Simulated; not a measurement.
# Charge state 0 of W_Si in SiC (P6_3mc)

Aim: the structure, spin and electronic states of W_Si in SiC (P6_3mc) with charge 0. The model is a cell of 108 host atoms with 1 Si taken out and 1 W put in.

Program: an electronic-structure code. Level of theory: plane-wave PAW DFT, r2SCAN; relaxation and single points of a defect supercell. Results are calculated unless marked as measured.

## (1) The structure

The cell holds 108 atoms: 53 Si, 54 C and 1 W. Its edges and angles: a = 9.236 Å, b = 9.236 Å, c = 15.108 Å, α = 90.0°, β = 90.0°, γ = 120.0°. It derives from SiC (space group P6_3mc). Nearest the centre at fractional (0.667, 0.667, 0.500): W101 at 0.00 Å, C71 at 1.89 Å, C107 at 1.89 Å, C59 at 1.89 Å, C104 at 1.89 Å, Si77 at 3.08 Å, Si53 at 3.08 Å, Si5 at 3.08 Å.

Known beforehand: the electronic dielectric constant, (7.09, 7.09, 7.35), and the static one, (10.43, 10.43, 10.95), computed on the host (DFPT, PBEsol, on the r2SCAN cell), and a cell off the functional's own equilibrium shifts the ionic part.

The cell's shortest repeat is 9.2 Å.

Spin is on, and the cell's moment is fixed at 2 μB.

## (2) Geometry, r2SCAN

Random displacements of about 0.05 Å break the site symmetry at the start, so that the relaxation can reach a distorted minimum if there is one. Forces are taken at one point at (¼, ¼, ¼). The moment is locked at 2 μB to get this spin state; other moments, where tried, are runs of their own.

q0_M2.relax/input.yaml reads:

```yaml
crystal:
  lattice:
    - [3.07866498, 0.0, 0.0]
    - [-1.53933249, 2.66620208, 0.0]
    - [0.0, 0.0, 15.1078644]
  atoms:
    - { symbol: Si, position: [0.33333333, 0.66666667, 0.8329854] }
    - { symbol: Si, position: [0.66666667, 0.33333333, 0.3329854] }
    - { symbol: Si, position: [0.66666667, 0.33333333, 0.66650102] }
    - { symbol: Si, position: [0.33333333, 0.66666667, 0.16650102] }
    - { symbol: Si, position: [0.0, 0.0, 0.49972248] }
    - { symbol: Si, position: [0.0, 0.0, 0.99972248] }
    - { symbol: C, position: [0.0, 0.0, 0.87436694] }
    - { symbol: C, position: [0.0, 0.0, 0.37436694] }
    - { symbol: C, position: [0.33333333, 0.66666667, 0.70799668] }
    - { symbol: C, position: [0.66666667, 0.33333333, 0.20799668] }
    - { symbol: C, position: [0.66666667, 0.33333333, 0.54152848] }
    - { symbol: C, position: [0.33333333, 0.66666667, 0.04152848] }
  supercell: [3, 3, 1]
  defects: [{ substitution: { at: 100, symbol: W } }]
basis:
  ecutwfc: 500
  xc_grid: 2
hamiltonian:
  xc: r2scan
  pseudopotentials: { kind: paw, paw: { folder: soft_1 } }
kpoints:
  mp_grid: { grid: [1, 1, 1], shift: [0.25, 0.25, 0.25] }
magnetization:
  spin_polarized: true
  initial_magnetization: 2
  spin_locking: { lock_magnetization: hard }
scf:
  occupations: { method: fixed }
  max_iter: 60
output:
  forces: true
  charged_corrections:
    epsilon: [7.09, 7.09, 7.35]
    static_epsilon: [10.43, 10.43, 10.95]
relax:
  f_tol: 0.02
  max_steps: 80
  random_displacement: { amplitude: 0.05, seed: 4451 }
checkpoint:
  write: "../q0_M2.relax.run"
  compress: false
  write_wavefunctions: true
  write_every: 100000
```

The run is started by

```sh
$ dft run input.yaml --threads 4 --pin off --max-ram 15073MiB --backend cpu --events-out ev --progress --plain --runs-dir out
```

Numbers of over 12 decimals in the logs are rounded to 6 here.

The program printed:

```text
[... repeated set-up lines and file paths are left out, and long positions are rounded to six places ...]
Warning: This run holds its total moment fixed (magnetization.spin_locking.lock_magnetization: hard) and mixes its density by anderson or broyden (scf.mixing.algorithm, typed or taken by auto). [...]
Engine: dft, aarch64-unknown-linux-gnu
Pseudopotentials: kind: paw
Pseudopotential: Si, paw, valence charge 4, recommended cutoff 500 eV (meta_gga), soft_1/Si.paw
Pseudopotential: C, paw, valence charge 4, recommended cutoff 500 eV (meta_gga), soft_1/C.paw
Pseudopotential: W, paw, valence charge 14, recommended cutoff 500 eV (meta_gga), soft_1/W.paw
Functional definition: r2SCAN
  parameter k0 = 0.174
  parameter k1 = 0.065
  parameter a1 = 4.9479
  exchange = r2scan_x(k0 = k0, k1 = k1, a1 = a1)
  correlation = r2scan_c
Crystal: 108 atoms, lattice volume = 1116.095 Å³
Basis set: ecut = 500 eV, 28399 PW (Γ), exchange–correlation on 144×144×240 points (8 copies of the dense FFT grid, shifted against one another)
Bands: 330, of which v1, the nominal top of the filled ones, is band 221 counted from 1 (220 counted from 0)
Symmetry: 1 space group operations
k-points: 1
Non-local potential: Si, projectors of the file, l = 0: 2, l = 1: 2, l = 2: 1
Non-local potential: C, projectors of the file, l = 0: 2, l = 1: 2, l = 2: 1
Non-local potential: W, projectors of the file, l = 0: 3, l = 1: 2, l = 2: 2, l = 3: 1
PAW form: soft (Blöchl's): semilocal exchange-correlation on the pseudo side does not see the compensation charge
PAW frozen core: Si, regenerated for the run's functional (the file was generated under x = pbe(κ = 0.804, μ = 0.219515), c = pbe(β = 0.066725))
PAW frozen core: C, regenerated for the run's functional (the file was generated under x = pbe(κ = 0.804, μ = 0.219515), c = pbe(β = 0.066725))
PAW frozen core: W, regenerated for the run's functional (the file was generated under x = pbe(κ = 0.804, μ = 0.219515), c = pbe(β = 0.066725))
PAW one-centre angular grid: Si, 302 points (default); XC on 160 Gauss nodes
PAW one-centre angular grid: C, 302 points (default); XC on 219 of its mesh's 2255 points in the sphere
PAW one-centre angular grid: W, 590 points (default); XC on 160 Gauss nodes
Initial density: superposition of atomic densities (chi_scale 0.1, normalization cell)
Starting moments: Σ|m| = 2 μB on 108 of 108 sites
Initial wavefunctions: pseudopotential atomic-orbital guess
Functional: x = r2scan, c = r2scan; τ floored in thin density (d = 2e-4 eV/Å³)
SCF iter   1: F=—  HF=-57959.226304 eV  |F-HF|=—  |Δ(HF+E_count)|=         —  Δρ=7.33e-2 (↑7.21e-2 ↓7.33e-2)  dr2=2.90e2  dr2_τ=7.66e0  dr2_m=3.13e-1  M=2.000 μB ∫|m|=2.004 μB  β_m=1.20  ethr=3.10e-3  ⟨swp⟩=5.0  Hψ=2242  notcnv=0  defer=212
preconditioner: auto → Resta (q_TF=auto, 2.338 Å⁻¹)  ε∞=3.9  [insulator: Δε(μ)=0.106 eV  Ē_g=13.657 eV  n_scr=244 (ndim 8)  ℏωp=23.2 eV  f_vac=0.000  ε∞_Penn≈3.9]
spin=Collinear: Resta preconditioning applied to the charge; magnetization (m = ρ↑ − ρ↓) channel mixes plain (no charge-response kernel on spin).
SCF iter   2: F=—  HF=-57902.454327 eV  |F-HF|=—  |Δ(HF+E_count)|=    5.68e1  Δρ=4.21e-2 (↑4.21e-2 ↓4.21e-2)  dr2=9.47e1  dr2_τ=4.33e-1  dr2_m=1.79e-2  M=2.000 μB ∫|m|=2.143 μB  β_m=1.20  ethr=3.10e-3  ⟨swp⟩=3.0  Hψ=1136  notcnv=0  defer=212  κ⁻¹=1.0e0(r=1)
SCF iter   3: F=—  HF=-57884.666176 eV  |F-HF|=—  |Δ(HF+E_count)|=    1.78e1  Δρ=1.63e-2 (↑1.60e-2 ↓1.63e-2)  dr2=8.47e0  dr2_τ=5.10e-2  dr2_m=1.58e-2  M=2.000 μB ∫|m|=2.413 μB  β_m=1.20  ethr=3.10e-3  ⟨swp⟩=3.0  Hψ=1354  notcnv=0  defer=214  κ⁻¹=7.0e-2(r=2)
SCF iter   4: F=—  HF=-57885.530640 eV  |F-HF|=—  |Δ(HF+E_count)|=   8.64e-1  Δρ=1.05e-2 (↑1.04e-2 ↓1.05e-2)  dr2=2.74e0  dr2_τ=1.56e-2  dr2_m=8.62e-4  M=2.000 μB ∫|m|=2.313 μB  β_m=1.20  ethr=1.92e-3  ⟨swp⟩=3.0  Hψ=898  notcnv=0  defer=214  κ⁻¹=4.2e-3(r=3)
SCF iter   5: F=—  HF=-57885.968336 eV  |F-HF|=—  |Δ(HF+E_count)|=   4.38e-1  Δρ=2.05e-3 (↑2.02e-3 ↓2.05e-3)  dr2=1.42e-1  dr2_τ=2.63e-3  dr2_m=2.24e-3  M=2.000 μB ∫|m|=2.255 μB  β_m=1.20  ethr=6.20e-4  ⟨swp⟩=2.0  Hψ=571  notcnv=0  defer=214  κ⁻¹=6.0e-4(r=4)
SCF iter   6: F=—  HF=-57886.011631 eV  |F-HF|=—  |Δ(HF+E_count)|=   4.33e-2  Δρ=7.64e-4 (↑7.44e-4 ↓7.64e-4)  dr2=1.46e-2  dr2_τ=1.32e-4  dr2_m=8.63e-5  M=2.000 μB ∫|m|=2.221 μB  β_m=1.20  ethr=3.21e-5  ⟨swp⟩=4.0  Hψ=1033  notcnv=0  defer=214  κ⁻¹=6.9e-5(r=5)
SCF iter   7: F=—  HF=-57886.013954 eV  |F-HF|=—  |Δ(HF+E_count)|=   2.32e-3  Δρ=5.25e-4 (↑5.25e-4 ↓5.24e-4)  dr2=6.58e-3  dr2_τ=5.84e-5  dr2_m=7.92e-6  M=2.000 μB ∫|m|=2.215 μB  β_m=1.20  ethr=3.30e-6  ⟨swp⟩=2.0  Hψ=464  notcnv=0  defer=214  κ⁻¹=1.4e-5(r=6)
SCF iter   8: F=—  HF=-57886.015534 eV  |F-HF|=—  |Δ(HF+E_count)|=   1.58e-3  Δρ=1.64e-4 (↑1.64e-4 ↓1.64e-4)  dr2=6.76e-4  dr2_τ=8.81e-6  dr2_m=1.69e-5  M=2.000 μB ∫|m|=2.217 μB  β_m=1.20  ethr=1.49e-6  ⟨swp⟩=3.0  Hψ=1104  notcnv=0  defer=214  κ⁻¹=2.2e-6(r=7)
SCF iter   9: F=—  HF=-57886.015925 eV  |F-HF|=—  |Δ(HF+E_count)|=   3.91e-4  Δρ=4.97e-5 (↑4.97e-5 ↓4.95e-5)  dr2=1.04e-4  dr2_τ=5.93e-7  dr2_m=1.74e-6  M=2.000 μB ∫|m|=2.214 μB  β_m=1.20  ethr=1.53e-7  ⟨swp⟩=2.5  Hψ=1004  notcnv=0  defer=214  κ⁻¹=9.1e-7(r=8)
SCF iter  10: F=—  HF=-57886.015947 eV  |F-HF|=—  |Δ(HF+E_count)|=   2.20e-5  Δρ=2.13e-5 (↑2.08e-5 ↓2.13e-5)  dr2=1.56e-5  dr2_τ=1.03e-7  dr2_m=2.36e-7  M=2.000 μB ∫|m|=2.213 μB  β_m=1.20  ethr=2.35e-8  ⟨swp⟩=2.0  Hψ=898  notcnv=0  defer=214  κ⁻¹=2.0e-7(r=8)
SCF iter  11: F=-57886.015938 eV  HF=-57886.015940 eV  |F-HF|=1.48e-6  |Δ(HF+E_count)|=   7.24e-6  Δρ=1.18e-5 (↑1.18e-5 ↓1.15e-5)  dr2=3.81e-6  dr2_τ=2.98e-8  dr2_m=4.74e-8  M=2.000 μB ∫|m|=2.213 μB  ethr=2.26e-9  ⟨swp⟩=3.5  Hψ=1553  notcnv=0
SCF 1 converged in 11 iterations: F = -57886.015938 eV  dr2 = 3.81e-6
  greatest PAW one-centre occupation: 1.000 electrons in one spin orbital (limit 2), on the W atom at site 100 (counted from 0), in its partial waves of l = 0
relax step   1: F+E_penalty+E_count = -57886.01593846 eV  Δ(F+E_penalty+E_count) = +0.000e0 eV  max|allowed force component| = 4.032e0 eV/Å  Δτ_max = 0.0000 Å  (11 SCF iters, dr2 threshold 1.00e-5 eV, accepted)
[... the SCF cycles and remarks between the steps are left out from here to the last step ...]
relax step   2: F+E_penalty+E_count = -57889.55482125 eV  Δ(F+E_penalty+E_count) = -3.539e0 eV  max|allowed force component| = 1.154e0 eV/Å  Δτ_max = 0.1333 Å  (8 SCF iters, dr2 threshold 1.00e-4 eV, accepted)
relax step   3: F+E_penalty+E_count = -57890.41556605 eV  Δ(F+E_penalty+E_count) = -8.607e-1 eV  max|allowed force component| = 8.394e-2 eV/Å  Δτ_max = 0.0493 Å  (7 SCF iters, dr2 threshold 8.32e-5 eV, accepted)
relax step   4: F+E_penalty+E_count = -57890.41862089 eV  Δ(F+E_penalty+E_count) = -3.055e-3 eV  max|allowed force component| = 7.443e-2 eV/Å  Δτ_max = 0.0098 Å  (7 SCF iters, dr2 threshold 4.40e-7 eV, accepted)
SCF iter   1: F=—  HF=-57890.419408 eV  |F-HF|=—  |Δ(HF+E_count)|=         —  Δρ=1.65e-4 (↑1.65e-4 ↓1.47e-4)  dr2=1.16e-3  dr2_τ=6.53e-4  dr2_m=7.20e-5  M=2.000 μB ∫|m|=2.219 μB  β_m=1.20  ethr=2.11e-6  ⟨swp⟩=5.0  Hψ=1260  notcnv=0  defer=214
SCF iter   2: F=—  HF=-57890.420220 eV  |F-HF|=—  |Δ(HF+E_count)|=   8.12e-4  Δρ=9.77e-5 (↑9.74e-5 ↓9.77e-5)  dr2=5.10e-4  dr2_τ=1.77e-6  dr2_m=7.32e-7  M=2.000 μB ∫|m|=2.219 μB  β_m=1.20  ethr=2.62e-7  ⟨swp⟩=2.0  Hψ=1112  notcnv=0  defer=214  κ⁻¹=1.0e0(r=1)
SCF iter   3: F=—  HF=-57890.420121 eV  |F-HF|=—  |Δ(HF+E_count)|=   9.90e-5  Δρ=5.59e-5 (↑5.57e-5 ↓5.59e-5)  dr2=1.25e-4  dr2_τ=6.86e-7  dr2_m=1.42e-7  M=2.000 μB ∫|m|=2.219 μB  β_m=1.20  ethr=1.15e-7  ⟨swp⟩=3.0  Hψ=895  notcnv=0  defer=206  κ⁻¹=1.4e-1(r=2)
SCF iter   4: F=—  HF=-57890.420114 eV  |F-HF|=—  |Δ(HF+E_count)|=   7.63e-6  Δρ=2.19e-5 (↑2.19e-5 ↓2.19e-5)  dr2=1.62e-5  dr2_τ=1.22e-7  dr2_m=6.12e-8  M=2.000 μB ∫|m|=2.219 μB  β_m=1.20  ethr=2.83e-8  ⟨swp⟩=2.0  Hψ=893  notcnv=0  defer=206  κ⁻¹=4.6e-3(r=3)
SCF iter   5: F=—  HF=-57890.419652 eV  |F-HF|=—  |Δ(HF+E_count)|=   4.62e-4  Δρ=8.43e-6 (↑8.12e-6 ↓8.43e-6)  dr2=1.94e-6  dr2_τ=1.81e-8  dr2_m=2.34e-8  M=2.000 μB ∫|m|=2.219 μB  β_m=1.20  ethr=3.66e-9  ⟨swp⟩=2.0  Hψ=896  notcnv=0  defer=206  κ⁻¹=9.7e-4(r=4)
SCF iter   6: F=—  HF=-57890.419652 eV  |F-HF|=—  |Δ(HF+E_count)|=   5.50e-7  Δρ=3.68e-6 (↑3.57e-6 ↓3.68e-6)  dr2=3.56e-7  dr2_τ=3.28e-9  dr2_m=6.33e-9  M=2.000 μB ∫|m|=2.219 μB  β_m=1.20  ethr=4.39e-10  ⟨swp⟩=2.0  Hψ=893  notcnv=0  defer=206  κ⁻¹=2.6e-4(r=5)
SCF iter   7: F=-57890.419652 eV  HF=-57890.419652 eV  |F-HF|=2.16e-8  |Δ(HF+E_count)|=   1.32e-7  Δρ=1.72e-6 (↑1.70e-6 ↓1.72e-6)  dr2=9.14e-8  dr2_τ=6.06e-10  dr2_m=5.26e-10  M=2.000 μB ∫|m|=2.219 μB  ethr=2.26e-11  ⟨swp⟩=4.0  Hψ=1799  notcnv=0
SCF 5 converged in 7 iterations: F = -57890.419652 eV  dr2 = 9.14e-8
relax step   5: F+E_penalty+E_count = -57890.41965245 eV  Δ(F+E_penalty+E_count) = -1.032e-3 eV  max|allowed force component| = 8.629e-3 eV/Å  Δτ_max = 0.0049 Å  (7 SCF iters, accepted)
NSCF: frozen V_eff on 1 k-points
the band table was solved once a step of the walk had ended and its energy, with any forces and stress, was formed, with the checks that follow a solve (3520 applications of the Hamiltonian). They found nothing against the state; [...]
iter 1 solved again at ethr=2.07e-11 eV; its pass at ethr=3.10e-3 eV (dr2=9.15e-8 eV) is discarded
SCF iter   1: F=—  HF=-57890.419652 eV  |F-HF|=—  |Δ(HF+E_count)|=         —  Δρ=1.72e-6 (↑1.70e-6 ↓1.72e-6)  dr2=9.14e-8  dr2_τ=6.06e-10  dr2_m=5.26e-10  M=2.000 μB ∫|m|=2.219 μB  β_m=1.20  ethr=2.07e-11  ⟨swp⟩=1.0  Hψ=1834  notcnv=0
SCF iter   2: F=-57890.419652 eV  HF=-57890.419652 eV  |F-HF|=1.95e-8  |Δ(HF+E_count)|=   1.56e-8  Δρ=1.27e-6 (↑1.26e-6 ↓1.27e-6)  dr2=4.73e-8  dr2_τ=2.98e-10  dr2_m=3.15e-11  M=2.000 μB ∫|m|=2.219 μB  ethr=2.07e-11  ⟨swp⟩=3.0  Hψ=1148  notcnv=0
SCF 6 converged in 2 iterations: F = -57890.419652 eV  dr2 = 4.73e-8
NSCF: frozen V_eff on 1 k-points
the band table was solved once a step of the walk had ended and its energy, with any forces and stress, was formed, with the checks that follow a solve (2137 applications of the Hamiltonian). They found nothing against the state; [...]
SCF converged after 2 iterations
Stability not checked: this state was not tested for a lower state beside it, because the mixer in use, unlike msr1, does not test its closes by its own steps (another_mixer; see scf.mixing.algorithm and scf.lower_state_search)
Magnetization: 2.0000 μB (222.0000 up, 220.0000 down)
Absolute magnetization: 2.2246 μB (∫|ρ↑−ρ↓|, with the PAW one-centre terms)
Spin contamination: 0.0107 ħ² per cell (⟨S²⟩ above its minimum at these occupations)
Per-site moments (μB) at R_I (Å): [(7.176524295579214e-7, 0.776043), (-2.0094099389637712e-5, 0.775893), (0.000821733, 0.776442), [... 105 left out ...]
Free energy (F): -57890.419652 eV
Harris-Foulkes:  -57890.419652 eV  (|F-HF|=1.95e-8)
Internal energy: -57890.419652 eV  (E = F + TS)
E sigma→0 (E₀):  -57890.419652 eV
Fermi energy:    11.199905 (↑ 11.199905, ↓ 9.258575) eV
--- Per-component energies (eV) ---
  E_band       = 1173.916292
  E_kinetic    = 7606.407737
  E_local      = -6597.995154  (includes V_loc(G=0)·N_el)
  E_nonlocal   = 2337.439307
  E_hartree    = 2382.523792
  E_xc         = -5679.218852
  E_vxc        = -6569.120823  (∫ρ·V_xc dr)
  E_paw        = -41565.738266  (= ΣΔE_a)
  E_vpaw       = -675.358717  (= ΣTr[D̂ρ^β])
  E_aug_tail   = 0.000859  (compensation charges beyond the density's cutoff)
  E_vtau       = 307.495913  (kinetic-family band-sum trace: ∫τ·v_τ [+ j·A + Jᵃ·Aᵃ] dr)
  E_ewald      = -16367.862178
  E_core_change = -5.976898  (= ΣΔE_core)
  E_smearing   = -0.000000  (= −TS)
  E_closure    = 0.000000  (closes the sum)
  Σ components = -57890.419652   (vs F -57890.419652, Δ=0.00e0)
--- Forces (eV/Å), atoms counted from 1 ---
  atom   1  Si     0.00201953    -0.00102079    -0.00211556
  atom   2  Si    -0.00197520     0.00195317    -0.00251652
  [... 2 atoms left out ...]
  atom   5  Si     0.00110231    -0.00020935     0.00249692
  [... 47 atoms left out ...]
  atom  53  Si    -0.00286623     0.00716430    -0.00254300
  [... 5 atoms left out ...]
  atom  59  C      0.00477350    -0.00077545     0.00435533
  [... 5 atoms left out ...]
  atom  65  Si    -0.00238928    -0.00114125    -0.00026001
  [... 5 atoms left out ...]
  atom  71  C      0.00285643    -0.00481279     0.00310005
  [... 5 atoms left out ...]
  atom  77  Si     0.00427329     0.00366508    -0.00019099
  [... 11 atoms left out ...]
  atom  89  Si    -0.00402432     0.00377963     0.00054738
  [... 11 atoms left out ...]
  atom 101  W     -0.00633333     0.00188634    -0.00904735
  [... 2 atoms left out ...]
  atom 104  C     -0.00180446    -0.00290003     0.00064299
  [... 2 atoms left out ...]
  atom 107  C      0.00231227     0.00119780     0.00314126
  [... 1 atom left out ...]
  max |Σ_I F_I| component: 4.96e-2 eV/Å
--- Band table (eV) ---
  k-point 0 ↑: bands = ["-64.8943", "-28.8760", "-28.8371", "-28.8121", [... 322 left out ...] "18.2919", "18.3280", "18.3519", "18.3781"]
  k-point 0 ↓: bands = ["-64.1708", "-27.8297", "-27.7925", "-27.7770", [... 322 left out ...] "18.3065", "18.3451", "18.3677", "18.3965"]
--- Relaxed structure (5 steps of the walk, 5 accepted, 0 SCFs on fresh bases) ---
  F+E_penalty+E_count = -57890.41965245 eV   max|allowed force component| = 8.629e-3 eV/Å
  atoms:
    - { symbol: Si, position: [0.111403, 0.221465, 0.832653] }
    - { symbol: Si, position: [0.221889, 0.110961, 0.332340] }
    [... 2 atoms left out ...]
    - { symbol: Si, position: [0.002850, 0.001910, 0.499739] }
    [... 47 atoms left out ...]
    - { symbol: Si, position: [0.330976, 0.330039, 0.499745] }
    [... 5 atoms left out ...]
    - { symbol: C, position: [0.548796, 0.430235, 0.544712] }
    [... 5 atoms left out ...]
    - { symbol: Si, position: [0.330478, 0.667244, 0.499247] }
    [... 5 atoms left out ...]
    - { symbol: C, position: [0.547845, 0.785054, 0.544473] }
    [... 5 atoms left out ...]
    - { symbol: Si, position: [0.665644, 0.002397, 0.499260] }
    [... 11 atoms left out ...]
    - { symbol: Si, position: [0.666073, 0.330912, 0.499468] }
    [... 11 atoms left out ...]
    - { symbol: W, position: [0.665831, 0.666977, 0.497469] }
    [... 2 atoms left out ...]
    - { symbol: C, position: [0.665650, 0.667256, 0.363106] }
    [... 2 atoms left out ...]
    - { symbol: C, position: [0.902685, 0.784138, 0.544698] }
    [... 1 atom left out ...]
```

The job ended after 7 min (4 threads of Arm Neoverse V1, shared host; peak memory 5.4 GiB).

The steps of the relaxation:

```csv
step,energy less that of the first step (eV),largest force component (eV/Å)
1,0.0000,4.0321
2,-3.5389,1.1536
3,-4.3996,0.0839
4,-4.4027,0.0744
5,-4.4037,0.0086
```

The atoms that moved most (Å, from the sites as typed, ahead of the random displacement, the mean shift of all atoms taken out):

```csv
atom,dx,dy,dz,length
C104,-0.013,0.008,-0.165,0.166
C71,-0.106,0.061,0.049,0.132
C107,0.097,0.054,0.053,0.123
C59,0.002,-0.111,0.053,0.123
Si62,-0.019,0.012,-0.039,0.045
Si50,-0.006,-0.011,-0.037,0.038
Si98,0.007,0.010,-0.036,0.038
Si63,-0.017,0.010,0.032,0.037
```

The largest force component ends at 0.0086 eV/Å, within the tolerance of 0.02 eV/Å. The energy fell by 4.40 eV, counted from the randomly displaced start.

Neighbours of W101 at the end:

```csv
atom,distance (Å)
C71,2.017
C59,2.024
C107,2.024
C104,2.030
Si62,3.097
Si50,3.098
Si98,3.099
Si65,3.099
Si77,3.099
Si53,3.103
Si5,3.103
Si29,3.105
Si89,3.105
Si63,3.138
Si99,3.146
Si51,3.146
```

(Continued in part 2 of 2.)

[Logs are printed without paths, hosts, clocks, repeated set-up lines and the standing remarks that a program may print on its own settings, such as how far it seeks lower states.]

[Hosts, paths, dates, database ids (printed as entryN), source tags and the programs' standing remarks are cut or masked in the printed files.]

[A defect's name tells the site on which it was built; relaxed atoms can leave that site.]

[For some hosts the program warned that the k-mesh of the response run may be too coarse for force constants and the static dielectric constant; such warnings are not shown here.]
